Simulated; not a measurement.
**Where C_O puts its levels in the gap of ThSO (P4/nmm)**

Aim: at which Fermi levels does C_O in ThSO (P4/nmm) change its charge? The model is a cell of 48 host atoms with 1 O taken out and 1 C put in.

Method: place-levels on r2SCAN runs: charge-transition levels and formation energies with image-charge correction and potential alignment at the atomic sites.

## Step 1: The starting structure

The cell holds 48 atoms: 16 Th, 16 S, 15 O and 1 C. Its edges and angles: a = 7.954 Å, b = 7.954 Å, c = 13.544 Å, α = 90.0°, β = 90.0°, γ = 90.0°. It derives from ThSO (space group P4/nmm). Nearest the centre at fractional (0.500, 0.500, 0.500): C47 at 0.00 Å, Th44 at 2.40 Å, Th32 at 2.40 Å, Th13 at 2.40 Å, Th37 at 2.40 Å, O24 at 2.81 Å, O48 at 2.81 Å, O12 at 2.81 Å.

Structure file:

```xyz
48
Lattice="7.9538 0.0000 0.0000 0.0000 7.9538 0.0000 0.0000 0.0000 13.5444" Properties=species:S:1:pos:R:3 pbc="T T T"
Th    1.9884    0.0000    5.4214
Th    0.0000    1.9884    1.3509
S     0.0000    1.9884    4.3296
S     1.9884    0.0000    2.4426
O     0.0000    0.0000    0.0000
O     1.9884    1.9884    0.0000
Th    1.9884    0.0000   12.1936
Th    0.0000    1.9884    8.1231
S     0.0000    1.9884   11.1019
S     1.9884    0.0000    9.2148
O     0.0000    0.0000    6.7722
O     1.9884    1.9884    6.7722
Th    1.9884    3.9769    5.4214
Th    0.0000    5.9653    1.3509
S     0.0000    5.9653    4.3296
S     1.9884    3.9769    2.4426
O     0.0000    3.9769    0.0000
O     1.9884    5.9653    0.0000
Th    1.9884    3.9769   12.1936
Th    0.0000    5.9653    8.1231
S     0.0000    5.9653   11.1019
S     1.9884    3.9769    9.2148
O     0.0000    3.9769    6.7722
O     1.9884    5.9653    6.7722
Th    5.9653    0.0000    5.4214
Th    3.9769    1.9884    1.3509
S     3.9769    1.9884    4.3296
S     5.9653    0.0000    2.4426
O     3.9769    0.0000    0.0000
O     5.9653    1.9884    0.0000
Th    5.9653    0.0000   12.1936
Th    3.9769    1.9884    8.1231
S     3.9769    1.9884   11.1019
S     5.9653    0.0000    9.2148
O     3.9769    0.0000    6.7722
O     5.9653    1.9884    6.7722
Th    5.9653    3.9769    5.4214
Th    3.9769    5.9653    1.3509
S     3.9769    5.9653    4.3296
S     5.9653    3.9769    2.4426
O     3.9769    3.9769    0.0000
O     5.9653    5.9653    0.0000
Th    5.9653    3.9769   12.1936
Th    3.9769    5.9653    8.1231
S     3.9769    5.9653   11.1019
S     5.9653    3.9769    9.2148
C     3.9769    3.9769    6.7722
O     5.9653    5.9653    6.7722
```

The host's dielectric constants go in as inputs: (7.75, 7.75, 7.21) for the electrons alone, (26.59, 26.59, 20.78) with the ions, from a response run on this crystal (DFPT, PBEsol) at that run's own cell.

The cell's shortest repeat is 8.0 Å.

## Step 2: The runs of each charge state

Levels follow from differences of total energies between charge states, each relaxed by itself.

Random displacements of about 0.05 Å break the site symmetry at the start, so that the relaxation can reach a distorted minimum if there is one. Forces are taken at the zone centre alone. The cell holds 2 electrons more than the neutral one, with a uniform background that keeps it neutral on the whole.

The sampling was tested on the host first: at the k-points planned (1x1x1 Gamma-centred) its energy lies 0.041 eV an atom from the dense-mesh value, so the final energies take a denser sampling.

One of the inputs; charge, spin and start change from state to state.

qm2.relax/input.yaml

```yaml
crystal:
  lattice:
    - [3.97688746, 0.0, 0.0]
    - [0.0, 3.97688746, 0.0]
    - [0.0, 0.0, 6.77222474]
  atoms:
    - { symbol: Th, position: [0.5, 0.0, 0.80053] }
    - { symbol: Th, position: [0.0, 0.5, 0.19947] }
    - { symbol: S, position: [0.0, 0.5, 0.63932213] }
    - { symbol: S, position: [0.5, 0.0, 0.36067787] }
    - { symbol: O, position: [0.0, 0.0, 0.0] }
    - { symbol: O, position: [0.5, 0.5, 0.0] }
  supercell: [2, 2, 2]
  defects: [{ substitution: { at: 46, symbol: C } }]
total_charge: -2
basis:
  ecutwfc: 500
  xc_grid: 2
hamiltonian:
  xc: r2scan
kpoints:
  mp_grid: { grid: [1, 1, 1] }
scf:
  occupations: { method: fixed }
  max_iter: 80
output:
  forces: true
  charged_corrections:
    epsilon: [7.75, 7.75, 7.21]
    static_epsilon: [26.59, 26.59, 20.78]
relax:
  f_tol: 0.02
  max_steps: 80
  random_displacement: { amplitude: 0.05, seed: 7187 }
checkpoint:
  write: "../qm2.relax.run"
  compress: false
  write_wavefunctions: true
  write_every: 100000
```

On the command line:

```bash
$ dft run input.yaml --threads 4 --pin off --max-ram 7536MiB --backend cpu --events-out ev --progress --plain --runs-dir out
```

The relaxed structure is kept and the sampling changed to a 2×2×2 shifted mesh.

The run of this state that the levels use, under r2SCAN:

qm2.point/input.yaml

```yaml
crystal:
  checkpoint: "../qm2.relax.run"
  host: checkpoint
total_charge: -2
basis:
  ecutwfc: 500
  xc_grid: 2
hamiltonian:
  xc: r2scan
kpoints:
  mp_grid: { grid: [2, 2, 2], shift: [0.5, 0.5, 0.5] }
scf:
  occupations: { method: fermi_dirac, width: 0.01 }
  max_iter: 80
output:
  forces: true
  eigenvalues: true
  charged_corrections:
    epsilon: [7.75, 7.75, 7.21]
    static_epsilon: [26.59, 26.59, 20.78]
    defect_position: [0.5, 0.5, 0.5]
  eigenstates: { localisation: true }
  populations: true
checkpoint:
  read: "../qm2.relax.run"
  write: "../qm2.point.run"
  compress: false
  write_wavefunctions: false
  write_every: 100000
```

On the command line:

```bash
$ dft run input.yaml --threads 4 --pin off --max-ram 7536MiB --backend cpu --events-out ev --progress --plain --runs-dir out
```

Relaxations under r2SCAN at the zone centre alone; times on 4 threads of Arm Neoverse V1, shared host:

| charge | moment (μB) | occupations | outcome | steps | largest displacement against the far atoms (Å) | time |
| --- | --- | --- | --- | --- | --- | --- |
| −2 | 0 | fixed | converged | 5 | 0.07 | 57 s |
| −1 | 1 | fixed | converged | 8 | 0.11 | 3.7 min |
| 0 | 0 | fixed | not converged | - | - | 54 s |
| 0 | 0 | fermi-dirac | converged | 17 | 0.74 | 2.6 min |
| 0 | 2 | fixed | converged | 8 | 0.09 | 3.4 min |
| −2 | 2 | fixed | converged | 8 | 0.11 | 3.7 min |

Single points under r2SCAN at a 2×2×2 shifted mesh; times on 4 threads of Arm Neoverse V1, shared host:

| charge | moment (μB) | occupations | outcome | time |
| --- | --- | --- | --- | --- |
| −2 | 0 | fermi-dirac | converged | 1.9 min |
| −1 | 1 | fermi-dirac | converged | 5.3 min |
| 0 | 0 | fermi-dirac | converged | 2 min |
| 0 | 2 | fermi-dirac | converged | 5.2 min |
| −2 | 2 | fermi-dirac | converged | 5.2 min |

Distances (Å) from C47 to the nearest atoms after relaxation with r2SCAN:

| charge | moment (μB) | 1. | 2. | 3. | 4. | 5. | 6. |
| --- | --- | --- | --- | --- | --- | --- | --- |
| −2 | 0 | Th 2.33 | Th 2.34 | Th 2.34 | Th 2.34 | O 2.87 | O 2.87 |
| −2 | 2 | Th 2.33 | Th 2.41 | Th 2.41 | Th 2.42 | O 2.85 | O 2.86 |
| −1 | 1 | Th 2.33 | Th 2.41 | Th 2.41 | Th 2.42 | O 2.86 | O 2.86 |
| 0 | 0 | S 1.85 | Th 2.35 | Th 2.35 | Th 2.44 | O 2.76 | O 2.76 |
| 0 | 2 | Th 2.44 | Th 2.44 | Th 2.45 | Th 2.45 | O 2.79 | O 2.84 |

## Step 3: Placing the levels, r2SCAN

A charged cell interacts with its images and the background, and its potential has another zero than the host's. place-levels removes the first by a point-charge model, screened by the static dielectric constant since the ions have relaxed around the charge, and the second by comparing potentials at atoms far from the defect.

The host is a run of the defect-free crystal in the same cutoffs, grids and k-points, so that basis and sampling errors cancel in part in the differences. The host is run in a cell of 6 atoms on a matching mesh. Its band edges are searched through the zone by a band path, so the gap is smaller than, or equal to, that on the mesh. Chemical potentials are energies per atom of O (O2 molecule) and C (diamond), run with the same functional and cutoff. Carbon is taken as diamond, which semilocal functionals can put about 0.1 eV an atom over graphite.

levels.point.yaml

```yaml
host:
  run: host.point.run
states: [qm2.point.run, qm1_M1.point.run, q0.point.run, q0_M2.point.run, qm2_M2.point.run]
geometry_from:
  qm2.point.run: qm2.relax.run
  qm1_M1.point.run: qm1_M1.relax.run
  q0.point.run: q0.relax_smeared.run
  q0_M2.point.run: q0_M2.relax.run
  qm2_M2.point.run: qm2_M2.relax.run
  host.point.run: host.relax.run
chemical_potentials:
  O:
    energy: -565.983079
    dataset: "<sha256 of the dataset>"
  C:
    energy: -251.555749
    dataset: <sha256 of the dataset>
epsilon: [7.75, 7.75, 7.21]
static_epsilon: [26.59, 26.59, 20.78]
vertical:
  - { from: qm2.point.run, to: qm2.point_neutral.run }
  - { from: qm1_M1.point.run, to: qm1_M1.point_neutral.run }
  - { from: qm2_M2.point.run, to: qm2_M2.point_neutral.run }
```

On the command line:

```bash
$ dft place-levels levels.point.yaml -- --threads 4 --pin off --max-ram 7536MiB
```

It took 0.48 s on 4 threads of Arm Neoverse V1, shared host.

The runs that follow: another choice.

What does the calculation give for the gap of the host, level (0/minus 1) and level (minus 1/minus 2)?

Of the charges placed (−2, −1 and 0), the lowest changes at 0.77 eV (0/−1) and 0.91 eV (−1/−2) above the valence top, in a gap of 1.51 eV. Charges above 0 and below −2 were not placed, so these runs say nothing of levels that involve them. States placed: 0 at 0 μB and 2 μB; −1 at 1 μB; −2 at 0 μB and 2 μB. Other spin states or structures, where not listed, weren't placed.

* gap of the host: 1.51 eV (r2SCAN)
* level (0/minus 1): 0.77 eV above the valence top
* level (minus 1/minus 2): 0.91 eV above the valence top
* lowest of the charges placed, just above the valence top (0.02 eV): 0
* lowest of the charges placed, just below the conduction bottom (0.02 eV): −2
* lowest formation energy at mid-gap of the charges run, elemental references: 8.76 eV

C is taken at its element; compounds, which aren't counted here, bound the chemical potentials and would shift these formation energies. The program doubts the alignment of potentials for at least one state, a sign that the cell is small. Limits: the images are only 8.0 Å apart; r2SCAN makes the gap too small and tends to spread out bound carriers; where a gas molecule sets a chemical potential or the host's formation energy, its binding is uncorrected; spin–orbit coupling, which can matter with heavy atoms, is left out; force components of up to 0.25 eV/Å remain in a run at the final settings.

[Logs are printed without paths, hosts, clocks, repeated set-up lines and the standing remarks that a program may print on its own settings, such as how far it seeks lower states.]

[Hosts, paths, dates, database ids (printed as entryN), source tags and the programs' standing remarks are cut or masked in the printed files.]

[Where a table of states has a column of steps, it counts the stored structures, which are thinned; the runs took as many ionic steps or more.]

[A defect's name tells the site on which it was built; relaxed atoms can leave that site.]

[For some hosts the program warned that the k-mesh of the response run may be too coarse for force constants and the static dielectric constant; such warnings are not shown here.]
